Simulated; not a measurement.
# Preparing Si3N4 (P6_3/m) as a host crystal

Aim: the runs on the perfect crystal Si3N4 (P6_3/m) that a defect calculation needs first.

Program: an electronic-structure code. Level of theory: plane-wave PAW DFT, PBEsol; single point of the host's primitive cell on a dense mesh; PAW set soft_1, in the first sound run; inputs show where later runs differ. Results are calculated unless marked as measured.

## Step 1: Starting point

It takes space group P6_3/m (No. 176, hexagonal). The conventional cell has a = 7.853 Å, b = 7.853 Å, c = 2.998 Å, α = 90.00°, β = 90.00°, γ = 120.00°. Si has 4 N at 1.79 Å nearest. Nearest to N lie 3 Si at 1.79 Å. Nearest to N lie 3 Si at 1.79 Å. Farther neighbours and most contacts between anions are not listed.

Structure file:

```xyz
14
Lattice="7.8532 0.0000 0.0000 -3.9266 6.8011 0.0000 0.0000 0.0000 2.9976" Properties=species:S:1:pos:R:3 pbc="T T T"
Si   -1.4181    5.6181    2.2482
Si    2.2787    1.5809    0.7494
Si    4.1563    4.0372    0.7494
Si   -0.2297    2.7639    2.2482
Si    1.6479    5.2202    2.2482
Si    5.3447    1.1830    0.7494
N     0.0000    4.5340    2.2482
N     3.9266    2.2670    0.7494
N     4.9898    4.5567    2.2482
N    -1.4513    6.5996    0.7494
N     2.5145    4.7581    0.7494
N     1.4121    2.0430    2.2482
N    -1.0632    2.2444    0.7494
N     5.3779    0.2014    2.2482
```

## Step 2: Primitive cell on a dense mesh

A dense mesh gives the host's converged energy, against which the supercell's sampling is tested.

The input, dense/input.yaml:

```yaml
crystal:
  lattice:
    - [7.8531909724, 0.0, 0.0]
    - [-3.9265954862, 6.8010628829, 0.0]
    - [0.0, 0.0, 2.9975634491]
  atoms:
    - { symbol: Si, position: [0.2324454814, 0.8260559098, 0.75] }
    - { symbol: Si, position: [0.4063895716, 0.2324454814, 0.25] }
    - { symbol: Si, position: [0.8260559098, 0.5936104284, 0.25] }
    - { symbol: Si, position: [0.1739440902, 0.4063895716, 0.75] }
    - { symbol: Si, position: [0.5936104284, 0.7675545186, 0.75] }
    - { symbol: Si, position: [0.7675545186, 0.1739440902, 0.25] }
    - { symbol: "N", position: [0.3333333333, 0.6666666667, 0.75] }
    - { symbol: "N", position: [0.6666666667, 0.3333333333, 0.25] }
    - { symbol: "N", position: [0.9703841152, 0.6699911715, 0.75] }
    - { symbol: "N", position: [0.3003929436, 0.9703841152, 0.25] }
    - { symbol: "N", position: [0.6699911715, 0.6996070564, 0.25] }
    - { symbol: "N", position: [0.3300088285, 0.3003929436, 0.75] }
    - { symbol: "N", position: [0.0296158848, 0.3300088285, 0.25] }
    - { symbol: "N", position: [0.6996070564, 0.0296158848, 0.75] }
basis:
  ecutwfc: 420
  xc_grid: 2
hamiltonian:
  xc: pbesol
  pseudopotentials: { kind: paw, paw: { folder: soft_1 }, xc_functional: pbe }
kpoints:
  mp_grid: { grid: [4, 4, 9] }
scf:
  occupations: { method: fermi_dirac, width: 0.01 }
  max_iter: 80
```

Run with:

```bash
$ dft run input.yaml --threads 8 --pin off --max-ram 15073MiB --backend cpu --events-out ev --progress --plain --runs-dir out
```

Numbers of over 12 decimals in the logs are rounded to 6 here.

The program printed:

```text
Engine: dft, aarch64-unknown-linux-gnu
Pseudopotentials: kind: paw
Pseudopotential: Si, paw, valence charge 4, recommended cutoff 420 eV (normal), soft_1/Si.paw
Pseudopotential: N, paw, valence charge 5, recommended cutoff 420 eV (normal), soft_1/N.paw
Functional definition: PBEsol
  exchange = pbesol_x
  correlation = pbesol_c
Crystal: 14 atoms, lattice volume = 160.100 Å³
Basis set: ecut = 420 eV, 3077 PW (Γ), exchange–correlation on 108×108×48 points (8 copies of the dense FFT grid, shifted against one another)
Bands: 46, of which v1, the nominal top of the filled ones, is band 32 counted from 1 (31 counted from 0)
Symmetry: 12 space group operations
Space group: P63/m (ITA 176), of the structure as read, at distance tolerance 5.4e-5 Å
k-points: 20 of 144
Non-local potential: Si, projectors of the file, l = 0: 2, l = 1: 2, l = 2: 1
Non-local potential: N, projectors of the file, l = 0: 2, l = 1: 2, l = 2: 1
PAW form: soft (Blöchl's): semilocal exchange-correlation on the pseudo side does not see the compensation charge
PAW frozen core: Si, regenerated for the run's functional, and the local potential with it (the file was generated under x = pbe(κ = 0.804, μ = 0.219515), c = pbe(β = 0.066725))
PAW frozen core: N, regenerated for the run's functional, and the local potential with it (the file was generated under x = pbe(κ = 0.804, μ = 0.219515), c = pbe(β = 0.066725))
PAW one-centre angular grid: Si, 110 points (default); XC on 64 Gauss nodes
PAW one-centre angular grid: N, 110 points (default); XC on 64 Gauss nodes
Initial density: superposition of atomic densities (chi_scale 0.1, normalization cell, long waves kept (reshape's long-wave potential 0.01 eV rms))
Initial wavefunctions: pseudopotential atomic-orbital guess
Functional: x = pbesol(κ = 0.804, μ = 0.123457), c = pbesol(β = 0.046)
SCF iter   1: F=—  HF=-6782.009210 eV  |F-HF|=—  |Δ(HF+E_count)|=         —  Δρ=1.31e-1  dr2=3.00e1  ethr=3.10e-3  ⟨swp⟩=6.8  Hψ=4432  notcnv=0  defer=27
preconditioner: auto → Resta (q_TF=auto, 2.342 Å⁻¹)  ε∞=3.7  [insulator: Δε(μ)=4.840 eV  Ē_g=14.417 eV  σ=0.010 eV  W_gap=1.00  n_scr=32 (ndim 8)  ℏωp=23.5 eV  f_vac=0.015  D(μ)=0.00/eV (n_scr^D=0)  ε∞_Penn≈3.7]
SCF iter   2: F=—  HF=-6773.293625 eV  |F-HF|=—  |Δ(HF+E_count)|=    8.72e0  Δρ=4.54e-2  dr2=1.70e0  ethr=3.10e-3  ⟨swp⟩=4.2  Hψ=2480  notcnv=0  defer=146
SCF iter   3: F=—  HF=-6773.024065 eV  |F-HF|=—  |Δ(HF+E_count)|=   2.70e-1  Δρ=2.27e-2  dr2=4.54e-1  ethr=2.66e-3  ⟨swp⟩=1.1  Hψ=932  notcnv=0  defer=47
automatic band count: iteration 3 solves 41 bands in place of 46: the levels show a gap, and the empty bands left out lie too high to hold charge; the band table lists the bands solved (type scf.n_extra_bands for more)
SCF iter   4: F=—  HF=-6772.965282 eV  |F-HF|=—  |Δ(HF+E_count)|=   5.88e-2  Δρ=1.93e-3  dr2=7.02e-3  ethr=7.09e-4  ⟨swp⟩=2.0  Hψ=880  notcnv=0  defer=40
automatic band count: iteration 4 solves 40 bands in place of 41: the levels show a gap, and the empty bands left out lie too high to hold charge; the band table lists the bands solved (type scf.n_extra_bands for more)
SCF iter   5: F=—  HF=-6772.969981 eV  |F-HF|=—  |Δ(HF+E_count)|=   4.70e-3  Δρ=1.45e-3  dr2=3.57e-3  ethr=1.10e-5  ⟨swp⟩=3.4  Hψ=1623  notcnv=0  defer=40
SCF iter   6: F=—  HF=-6772.969829 eV  |F-HF|=—  |Δ(HF+E_count)|=   1.52e-4  Δρ=3.70e-4  dr2=2.87e-4  ethr=5.58e-6  ⟨swp⟩=2.8  Hψ=1443  notcnv=0  defer=40
SCF iter   7: F=—  HF=-6772.970064 eV  |F-HF|=—  |Δ(HF+E_count)|=   2.35e-4  Δρ=8.56e-5  dr2=2.21e-5  ethr=4.49e-7  ⟨swp⟩=2.5  Hψ=1392  notcnv=0  defer=40
SCF iter   8: F=—  HF=-6772.970210 eV  |F-HF|=—  |Δ(HF+E_count)|=   1.46e-4  Δρ=2.38e-5  dr2=9.44e-7  ethr=3.45e-8  ⟨swp⟩=2.0  Hψ=1497  notcnv=0  defer=40
SCF iter   9: F=-6772.970212 eV  HF=-6772.970212 eV  |F-HF|=2.96e-8  |Δ(HF+E_count)|=   1.94e-6  Δρ=3.34e-6  dr2=1.70e-8  ethr=2.50e-10  ⟨swp⟩=3.1  Hψ=2086  notcnv=0
SCF 1 converged in 9 iterations: F = -6772.970212 eV  dr2 = 1.70e-8
  greatest PAW one-centre occupation: 0.783 electrons in one spin orbital (limit 2), on the N atom at site 7 (counted from 0), in its partial waves of l = 0
SCF converged after 9 iterations
Free energy (F): -6772.970212 eV
Harris-Foulkes:  -6772.970212 eV  (|F-HF|=2.96e-8)
Internal energy: -6772.970212 eV  (E = F + TS)
E sigma→0 (E₀):  -6772.970212 eV
Fermi energy:    8.968376 eV
--- Per-component energies (eV) ---
  E_band       = 3.605170
  E_kinetic    = 1295.621915
  E_local      = -2087.799730  (includes V_loc(G=0)·N_el)
  E_nonlocal   = 400.934158
  E_hartree    = 729.344497
  E_xc         = -809.180807
  E_vxc        = -890.601651  (∫ρ·V_xc dr)
  E_paw        = -3973.170340  (= ΣΔE_a)
  E_vpaw       = -173.247496  (= ΣTr[D̂ρ^β])
  E_aug_tail   = 0.007014  (compensation charges beyond the density's cutoff)
  E_ewald      = -2329.141074
  E_core_change = 0.414155  (= ΣΔE_core)
  E_smearing   = -0.000000  (= −TS)
  E_closure    = 0.000000  (closes the sum)
  Σ components = -6772.970212   (vs F -6772.970212, Δ=0.00e0)
```

It took 1.1 s on 8 threads of Arm Neoverse V2, shared host; peak memory 0.66 GiB; 7.6 s of CPU time.

Reading the cycles: dr2 is the Hartree energy of the density residual (eV), the measure of convergence; HF is the Harris–Foulkes estimate of the energy, which meets the free energy F at convergence.

## Step 3: Self-consistent run

This step: plane-wave PAW DFT, PBEsol; single point of the defect-free supercell, a test of its k-points; PAW set soft_1.

System of this step: Si3N4 (P6_3/m). The cell holds 126 atoms: 54 Si and 72 N. Its edges and angles: a = 13.602 Å, b = 13.602 Å, c = 8.993 Å, α = 90.0°, β = 90.0°, γ = 120.0°.

The input, pristine.sampling/input.yaml:

```yaml
crystal:
  lattice:
    - [11.7797864586, 6.8010628829, 0.0]
    - [-11.7797864586, 6.8010628829, 0.0]
    - [0.0, 0.0, 8.9926903474]
  atoms:
    - { symbol: Si, position: [0.0195004637, 0.8065554461, 0.25] }
    - { symbol: Si, position: [0.3528337971, 0.4732221127, 0.25] }
    - { symbol: Si, position: [0.6861671304, 0.1398887794, 0.25] }
    - { symbol: Si, position: [0.2129450177, 0.0195004637, 0.0833333333] }
    - { symbol: Si, position: [0.546278351, 0.6861671304, 0.0833333333] }
    - { symbol: Si, position: [0.8796116843, 0.3528337971, 0.0833333333] }
    - { symbol: Si, position: [0.1398887794, 0.453721649, 0.0833333333] }
    - { symbol: Si, position: [0.4732221127, 0.1203883157, 0.0833333333] }
    - { symbol: Si, position: [0.8065554461, 0.7870549823, 0.0833333333] }
    - { symbol: Si, position: [0.1934445539, 0.2129450177, 0.25] }
    - { symbol: Si, position: [0.5267778873, 0.8796116843, 0.25] }
    - { symbol: Si, position: [0.8601112206, 0.546278351, 0.25] }
    - { symbol: Si, position: [0.1203883157, 0.6471662029, 0.25] }
    - { symbol: Si, position: [0.453721649, 0.3138328696, 0.25] }
    - { symbol: Si, position: [0.7870549823, 0.9804995363, 0.25] }
    - { symbol: Si, position: [0.3138328696, 0.8601112206, 0.0833333333] }
    - { symbol: Si, position: [0.6471662029, 0.5267778873, 0.0833333333] }
    - { symbol: Si, position: [0.9804995363, 0.1934445539, 0.0833333333] }
    - { symbol: "N", position: [0.0, 0.6666666667, 0.25] }
    - { symbol: "N", position: [0.3333333333, 0.3333333334, 0.25] }
    - { symbol: "N", position: [0.6666666667, 0.0, 0.25] }
    - { symbol: "N", position: [0.0, 0.3333333333, 0.0833333333] }
    - { symbol: "N", position: [0.3333333333, 0.0, 0.0833333333] }
    - { symbol: "N", position: [0.6666666667, 0.6666666666, 0.0833333333] }
    - { symbol: "N", position: [0.2134584289, 0.4565327427, 0.25] }
    - { symbol: "N", position: [0.5467917623, 0.1231994093, 0.25] }
    - { symbol: "N", position: [0.8801250956, 0.789866076, 0.25] }
    - { symbol: "N", position: [0.0902590196, 0.8801250956, 0.0833333333] }
    - { symbol: "N", position: [0.4235923529, 0.5467917623, 0.0833333333] }
    - { symbol: "N", position: [0.7569256863, 0.2134584289, 0.0833333333] }
    - { symbol: "N", position: [0.1231994093, 0.5764076471, 0.0833333333] }
    - { symbol: "N", position: [0.4565327427, 0.2430743137, 0.0833333333] }
    - { symbol: "N", position: [0.789866076, 0.9097409804, 0.0833333333] }
    - { symbol: "N", position: [0.210133924, 0.0902590196, 0.25] }
    - { symbol: "N", position: [0.5434672573, 0.7569256863, 0.25] }
    - { symbol: "N", position: [0.8768005907, 0.4235923529, 0.25] }
    - { symbol: "N", position: [0.1198749044, 0.210133924, 0.0833333333] }
    - { symbol: "N", position: [0.4532082377, 0.8768005907, 0.0833333333] }
    - { symbol: "N", position: [0.7865415711, 0.5434672573, 0.0833333333] }
    - { symbol: "N", position: [0.2430743137, 0.7865415711, 0.25] }
    - { symbol: "N", position: [0.5764076471, 0.4532082377, 0.25] }
    - { symbol: "N", position: [0.9097409804, 0.1198749044, 0.25] }
    - { symbol: Si, position: [0.0195004637, 0.8065554461, 0.5833333333] }
    - { symbol: Si, position: [0.3528337971, 0.4732221127, 0.5833333333] }
    - { symbol: Si, position: [0.6861671304, 0.1398887794, 0.5833333333] }
    - { symbol: Si, position: [0.2129450177, 0.0195004637, 0.4166666667] }
    - { symbol: Si, position: [0.546278351, 0.6861671304, 0.4166666667] }
    - { symbol: Si, position: [0.8796116843, 0.3528337971, 0.4166666667] }
    - { symbol: Si, position: [0.1398887794, 0.453721649, 0.4166666667] }
    - { symbol: Si, position: [0.4732221127, 0.1203883157, 0.4166666667] }
    - { symbol: Si, position: [0.8065554461, 0.7870549823, 0.4166666667] }
    - { symbol: Si, position: [0.1934445539, 0.2129450177, 0.5833333333] }
    - { symbol: Si, position: [0.5267778873, 0.8796116843, 0.5833333333] }
    - { symbol: Si, position: [0.8601112206, 0.546278351, 0.5833333333] }
    - { symbol: Si, position: [0.1203883157, 0.6471662029, 0.5833333333] }
    - { symbol: Si, position: [0.453721649, 0.3138328696, 0.5833333333] }
    - { symbol: Si, position: [0.7870549823, 0.9804995363, 0.5833333333] }
    - { symbol: Si, position: [0.3138328696, 0.8601112206, 0.4166666667] }
    - { symbol: Si, position: [0.6471662029, 0.5267778873, 0.4166666667] }
    - { symbol: Si, position: [0.9804995363, 0.1934445539, 0.4166666667] }
    - { symbol: "N", position: [0.0, 0.6666666667, 0.5833333333] }
    - { symbol: "N", position: [0.3333333333, 0.3333333334, 0.5833333333] }
    - { symbol: "N", position: [0.6666666667, 0.0, 0.5833333333] }
    - { symbol: "N", position: [0.0, 0.3333333333, 0.4166666667] }
    - { symbol: "N", position: [0.3333333333, 0.0, 0.4166666667] }
    - { symbol: "N", position: [0.6666666667, 0.6666666666, 0.4166666667] }
    - { symbol: "N", position: [0.2134584289, 0.4565327427, 0.5833333333] }
    - { symbol: "N", position: [0.5467917623, 0.1231994093, 0.5833333333] }
    - { symbol: "N", position: [0.8801250956, 0.789866076, 0.5833333333] }
    - { symbol: "N", position: [0.0902590196, 0.8801250956, 0.4166666667] }
    - { symbol: "N", position: [0.4235923529, 0.5467917623, 0.4166666667] }
    - { symbol: "N", position: [0.7569256863, 0.2134584289, 0.4166666667] }
    - { symbol: "N", position: [0.1231994093, 0.5764076471, 0.4166666667] }
    - { symbol: "N", position: [0.4565327427, 0.2430743137, 0.4166666667] }
    - { symbol: "N", position: [0.789866076, 0.9097409804, 0.4166666667] }
    - { symbol: "N", position: [0.210133924, 0.0902590196, 0.5833333333] }
    - { symbol: "N", position: [0.5434672573, 0.7569256863, 0.5833333333] }
    - { symbol: "N", position: [0.8768005907, 0.4235923529, 0.5833333333] }
    - { symbol: "N", position: [0.1198749044, 0.210133924, 0.4166666667] }
    - { symbol: "N", position: [0.4532082377, 0.8768005907, 0.4166666667] }
    - { symbol: "N", position: [0.7865415711, 0.5434672573, 0.4166666667] }
    - { symbol: "N", position: [0.2430743137, 0.7865415711, 0.5833333333] }
    - { symbol: "N", position: [0.5764076471, 0.4532082377, 0.5833333333] }
    - { symbol: "N", position: [0.9097409804, 0.1198749044, 0.5833333333] }
    - { symbol: Si, position: [0.0195004637, 0.8065554461, 0.9166666667] }
    - { symbol: Si, position: [0.3528337971, 0.4732221127, 0.9166666667] }
    - { symbol: Si, position: [0.6861671304, 0.1398887794, 0.9166666667] }
    - { symbol: Si, position: [0.2129450177, 0.0195004637, 0.75] }
    - { symbol: Si, position: [0.546278351, 0.6861671304, 0.75] }
    - { symbol: Si, position: [0.8796116843, 0.3528337971, 0.75] }
    - { symbol: Si, position: [0.1398887794, 0.453721649, 0.75] }
    - { symbol: Si, position: [0.4732221127, 0.1203883157, 0.75] }
    - { symbol: Si, position: [0.8065554461, 0.7870549823, 0.75] }
    - { symbol: Si, position: [0.1934445539, 0.2129450177, 0.9166666667] }
    - { symbol: Si, position: [0.5267778873, 0.8796116843, 0.9166666667] }
    - { symbol: Si, position: [0.8601112206, 0.546278351, 0.9166666667] }
    - { symbol: Si, position: [0.1203883157, 0.6471662029, 0.9166666667] }
    - { symbol: Si, position: [0.453721649, 0.3138328696, 0.9166666667] }
    - { symbol: Si, position: [0.7870549823, 0.9804995363, 0.9166666667] }
    - { symbol: Si, position: [0.3138328696, 0.8601112206, 0.75] }
    - { symbol: Si, position: [0.6471662029, 0.5267778873, 0.75] }
    - { symbol: Si, position: [0.9804995363, 0.1934445539, 0.75] }
    - { symbol: "N", position: [0.0, 0.6666666667, 0.9166666667] }
    - { symbol: "N", position: [0.3333333333, 0.3333333334, 0.9166666667] }
    - { symbol: "N", position: [0.6666666667, 0.0, 0.9166666667] }
    - { symbol: "N", position: [0.0, 0.3333333333, 0.75] }
    - { symbol: "N", position: [0.3333333333, 0.0, 0.75] }
    - { symbol: "N", position: [0.6666666667, 0.6666666666, 0.75] }
    - { symbol: "N", position: [0.2134584289, 0.4565327427, 0.9166666667] }
    - { symbol: "N", position: [0.5467917623, 0.1231994093, 0.9166666667] }
    - { symbol: "N", position: [0.8801250956, 0.789866076, 0.9166666667] }
    - { symbol: "N", position: [0.0902590196, 0.8801250956, 0.75] }
    - { symbol: "N", position: [0.4235923529, 0.5467917623, 0.75] }
    - { symbol: "N", position: [0.7569256863, 0.2134584289, 0.75] }
    - { symbol: "N", position: [0.1231994093, 0.5764076471, 0.75] }
    - { symbol: "N", position: [0.4565327427, 0.2430743137, 0.75] }
    - { symbol: "N", position: [0.789866076, 0.9097409804, 0.75] }
    - { symbol: "N", position: [0.210133924, 0.0902590196, 0.9166666667] }
    - { symbol: "N", position: [0.5434672573, 0.7569256863, 0.9166666667] }
    - { symbol: "N", position: [0.8768005907, 0.4235923529, 0.9166666667] }
    - { symbol: "N", position: [0.1198749044, 0.210133924, 0.75] }
    - { symbol: "N", position: [0.4532082377, 0.8768005907, 0.75] }
    - { symbol: "N", position: [0.7865415711, 0.5434672573, 0.75] }
    - { symbol: "N", position: [0.2430743137, 0.7865415711, 0.9166666667] }
    - { symbol: "N", position: [0.5764076471, 0.4532082377, 0.9166666667] }
    - { symbol: "N", position: [0.9097409804, 0.1198749044, 0.9166666667] }
basis:
  ecutwfc: 420
  xc_grid: 2
hamiltonian:
  xc: pbesol
  pseudopotentials: { kind: paw, paw: { folder: soft_1 }, xc_functional: pbe }
kpoints:
  mp_grid: { grid: [1, 1, 1], shift: [0.25, 0.25, 0.25] }
scf:
  occupations: { method: fermi_dirac, width: 0.01 }
  max_iter: 80
```

The program printed:

```text
[...]
Crystal: 126 atoms, lattice volume = 1440.900 Å³
Basis set: ecut = 420 eV, 28135 PW (Γ), exchange–correlation on 192×192×128 points (8 copies of the dense FFT grid, shifted against one another)
Bands: 414, of which v1, the nominal top of the filled ones, is band 288 counted from 1 (287 counted from 0)
Symmetry: 18 space group operations
k-points: 1
[...]
SCF iter   1: F=—  HF=-61038.092235 eV  |F-HF|=—  |Δ(HF+E_count)|=         —  Δρ=1.31e-1  dr2=2.70e2  ethr=3.10e-3  ⟨swp⟩=6.0  Hψ=1847  notcnv=0  defer=45
[...]
SCF iter  10: F=-60956.752221 eV  HF=-60956.752221 eV  |F-HF|=6.26e-10  |Δ(HF+E_count)|=   1.42e-7  Δρ=3.96e-6  dr2=2.02e-7  ethr=1.74e-10  ⟨swp⟩=3.0  Hψ=872  notcnv=0
SCF 1 converged in 10 iterations: F = -60956.752221 eV  dr2 = 2.02e-7
[...]
SCF converged after 10 iterations
Free energy (F): -60956.752221 eV
[...]
Internal energy: -60956.752221 eV  (E = F + TS)
E sigma→0 (E₀):  -60956.752221 eV
Fermi energy:    9.054603 eV
[...]
```

The job ended after 6.4 s (8 threads; peak memory 3.1 GiB).

This step gave:

| Property | Result |
| --- | --- |
| energy over dense mesh | -1.61e-4 eV/atom |

[end of part 1 of 3]

[Logs are printed without paths, hosts, clocks, repeated set-up lines and the standing remarks that a program may print on its own settings, such as how far it seeks lower states.]

[Hosts, paths, dates, database ids (printed as entryN), source tags and the programs' standing remarks are cut or masked in the printed files.]

[Runs of the host that timed out are not shown.]

[For some hosts the program warned that the k-mesh of the response run may be too coarse for force constants and the static dielectric constant; such warnings are not always shown.]
